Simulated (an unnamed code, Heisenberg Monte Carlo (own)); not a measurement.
# From J_ij to an ordering temperature, by hand: NiPt

The couplings of NiPt come from one DFT run. What ordering temperature do they give in mean field, and can the program's values be reproduced by hand?

Method: PBEsol; plane-wave spin-polarised DFT, collinear, PAW, exchange couplings from one run's states; PAW set soft_1, in the unnamed code.

In doubt: couplings from runs with rigid moments are approximate, which bears on exchange couplings and what follows from them.

**1. The starting structure**

Symmetry: R-3m, No. 166, trigonal system. Conventional cell: a = 2.707 Å, b = 2.707 Å, c = 12.689 Å, α = 90.00°, β = 90.00°, γ = 120.00°. Nearest to Ni lie 6 Pt at 2.63 Å and 6 Ni at 2.71 Å. Nearest to Pt lie 6 Ni at 2.63 Å and 6 Pt at 2.71 Å. Farther neighbours are not listed.

Coordinates:

```cif
data_structure
_symmetry_space_group_name_H-M 'P 1'
_symmetry_Int_Tables_number 1
_cell_length_a 4.5092
_cell_length_b 4.5092
_cell_length_c 4.5092
_cell_angle_alpha 34.938
_cell_angle_beta 34.938
_cell_angle_gamma 34.938
_cell_volume 26.85
loop_
_atom_site_label
_atom_site_type_symbol
_atom_site_fract_x
_atom_site_fract_y
_atom_site_fract_z
_atom_site_occupancy
Ni1 Ni 0.00000 0.00000 0.00000 1
Pt2 Pt 0.50000 0.50000 0.50000 1
```

**2. The couplings**

Input file input.yaml:

```yaml
crystal:
  lattice:
    - [1.3535998424, 0.7815012334, 4.2296453483]
    - [-1.3535998424, 0.7815012334, 4.2296453483]
    - [0.0, -1.5630024668, 4.2296453483]
  atoms:
    - { symbol: Ni, position: [0.0, 0.0, 0.0], spin: 0.8 }
    - { symbol: Pt, position: [0.5, 0.5, 0.5] }
magnetization:
  spin_polarized: true
kpoints:
  mp_grid: { grid: [18, 18, 18] }
  band_path:
    path:
      - [0.0, 0.0, 0.0]
      - [0.5, 0.5, 0.5]
      - [0.8105739669, 0.1894260331, 0.5]
      - [0.5, -0.1894260331, 0.1894260331]
      - [0.5, 0.0, 0.0]
      - [0.0, 0.0, 0.0]
      - [0.3447130166, -0.3447130166, 0.0]
    npoints: 11
hamiltonian:
  xc: pbesol
  pseudopotentials: { kind: paw, paw: { folder: soft_1 }, xc_functional: pbe }
scf:
  occupations: { method: fermi_dirac, width: 0.1 }
  lower_state_search: "off"
output:
  write_bands: true
  eigenstates:
    nscf_kmesh: { grid: [18, 18, 18] }
    top_band: c36
    exchange_couplings: { magnetic: [{ species: Ni }] }
checkpoint:
  read: ground.run
```

Launch:

```
> dft run input.yaml --threads 4 --pin off --max-ram 8192MiB --backend cpu --events-out ev --progress --plain --runs-dir out
```

Numbers of over 12 decimals in the logs are rounded to 6 here.

The log of the run:

```text
[...]
k-point 0 ↑: bands = [... 14 lower, 17.7549, 18.8246, 18.8246, 19.8397, 19.8397, 20.0790, 26.4141, 35.3958, ... 1 higher]
  k-point 1 ↑: bands = [... 14 lower, 17.7763, 18.7941, 18.8363, 19.1017, 19.8089, 20.9369, 26.4382, 35.5680, ... 1 higher]
  k-point 2 ↑: bands = [... 14 lower, 17.8353, 18.4553, 18.7152, 18.8735, 19.7212, 21.9505, 26.5329, 35.8003, ... 1 higher]
  k-point 579 ↓: bands = [... 14 lower, 18.9505, 18.9505, 18.9632, 18.9632, 19.5230, 19.5230, 33.0960, 35.9344, ... 1 higher]
[key lines of the parts left out:]
SCF converged after 2 iterations
Magnetization: 0.9774 μB (18.4887 up, 17.5113 down)
Free energy (F): -18190.481081 eV
Fermi energy:    20.155858 eV
```

Wall time 22 min (4 threads of Intel Xeon Platinum 8488C (Sapphire Rapids), shared host); peak memory 3.2 GiB; 86 min of CPU time.

This run about the ferromagnetic state, at constrained moments, gave the couplings below. The convention is E = −Σ J_ij e_i·e_j over ordered pairs of unit vectors, so every pair counts twice and J > 0 favours parallel moments. The Ni atoms that carry the moments see the same couplings, so one of them stands for all; s is +1 for neighbours whose moment is parallel in this state and −1 for opposed ones.

| distance (Å) | neighbours z | s | J (meV) |
| --- | --- | --- | --- |
| 2.71 | 6 | +1 | 5.91 |
| 4.51 | 6 | +1 | 1.87 |
| 4.69 | 6 | +1 | -0.156 |
| 5.26 | 6 | +1 | 1.33 |
| 5.41 | 6 | +1 | 1.27 |
| 5.92 | 12 | +1 | 0.0585 |
| 7.05 | 12 | +1 | 0.196 |

Shells beyond 7.05 Å are left out: from this cut on the running sum stays, over the next shells, within 2.5 % of the sum out to 11.8 Å, so closeness to the program's value is partly built in; the exercise shows the formula.

**3. Mean-field temperature**

In mean field each spin sees h = 2 J₀ m along its own direction, with J₀ = Σ z s J (the 2 comes from counting each pair twice). For classical unit spins m = coth x − 1/x with x = h/k_BT, which is x/3 for small x, so order sets in at k_BT = 2 J₀/3.

| distance (Å) | z × s × J | term (meV) | running J₀ (meV) | 2 J₀/3k_B (K) |
| --- | --- | --- | --- | --- |
| 2.71 | 6 × (+1) × (5.91) | 35.5 | 35.5 | 274 |
| 4.51 | 6 × (+1) × (1.87) | 11.2 | 46.7 | 361 |
| 4.69 | 6 × (+1) × (-0.156) | -0.936 | 45.7 | 354 |
| 5.26 | 6 × (+1) × (1.33) | 7.98 | 53.7 | 416 |
| 5.41 | 6 × (+1) × (1.27) | 7.62 | 61.3 | 475 |
| 5.92 | 12 × (+1) × (0.0585) | 0.702 | 62.0 | 480 |
| 7.05 | 12 × (+1) × (0.196) | 2.35 | 64.4 | 498 |

With k_B = 0.08617 meV/K: T = 2 × 64.40 / (3 × 0.08617) = 498 K. The program, summing all shells, gives 497 K.

**4. Spin waves**

A small precession e_i ∝ exp(iq·R_i) about the ferromagnet obeys ħω(q) = (2g/μ)[J(0) − J(q)], without damping, with g = 2, μ = 0.9790 the moment in Bohr magnetons that a rotation carries, and J(q) = Σ J cos(q·R). At the point H2, q = (0.811, 0.189, 0.500) in fractions of the reciprocal vectors:

| distance (Å) | z | Σ cos(q·R) | (z − Σ cos) × J (meV) |
| --- | --- | --- | --- |
| 2.71 | 6 | -2.93 | 52.8 |
| 4.51 | 6 | -0.51 | 12.2 |
| 4.69 | 6 | 5.64 | -0.0564 |
| 5.26 | 6 | 0.90 | 6.79 |
| 5.41 | 6 | -2.80 | 11.2 |
| 5.92 | 12 | 0.74 | 0.659 |
| 7.05 | 12 | -2.34 | 2.81 |

The sum is 86.4 meV, so ħω = 4 × 86.36 / 0.9790 = 353 meV. The program's branch has 352 meV there.

**5. A check against total energies**

The energy of a collinear order is −Σ z s J a spin, with the signs s of that order. Summed by program over every pair out to 11.8 Å, against the free energies of self-consistent runs at a smearing of 0.1 eV (meV a magnetic atom, above «ferro +»; q in fractions of the reciprocal vectors of the smallest cell):

| typed order | from the couplings | self-consistent | largest moment (μB) |
| --- | --- | --- | --- |
| antiferro q=(1/2,1/2,1/2) +− | 46.7 | 33.1 | 0.49 |

**6. Results**

```
J₀ from the table                        : 64.4 meV
mean-field temperature by hand           : 498 K
mean-field temperature of the program    : 497 K
magnon at H2, by hand and by the program : 353 and 352 meV
```

**Reading.** The table gives J₀ = 64.4 meV and a mean-field temperature of 498 K, 0.16 % from the program's value. Summed by distance, the neighbours at 2.71 Å support the order most, with 35.5 meV. The couplings miss the energies of the other orders by up to 41 %; leaving out the last 1 Å of pairs moves the sums by up to 0.246 meV. Fluctuations lower the estimate: 408 K by Tyablikov, 391 K by Monte Carlo (own code), smoothed heat-capacity peak and 438 K by its susceptibility peak, against 497 K in mean field.

**Limits.** In sibling runs with other settings (the kind of rotation and strain; 7 of 7 at rigid moments) the mean-field temperature, where this order stays the lowest by its couplings, runs from 262 to 362 K. This exercise is set only for crystals whose listed pairs give the program's mean-field value within 4 %, so that agreement is no test of the method. Temperatures are for classical spins of fixed length. Moments collapsed or turned in other starts, so a Heisenberg model is a rough guide here. The cell is a computed entry of a database, at its computed volume; whether it is the phase that this substance takes at low temperature was not checked, so the results belong to this structure alone. The program's own search for lower states was off in the run that this rests on.

[Logs and program files are shortened in this print: banners, set-up blocks, solver, clock and traceback lines can be left out without a mark of their own.]

[Logs are printed without paths, hosts, clocks, repeated set-up lines and the standing remarks that a program may print on its own settings, such as how far it seeks lower states.]

[Hosts, paths, dates, database ids (printed as entryN), source tags and the programs' standing remarks are cut or masked in the printed files.]

[Where a cell is said to come from a database of computed structures, the database is the Materials Project.]
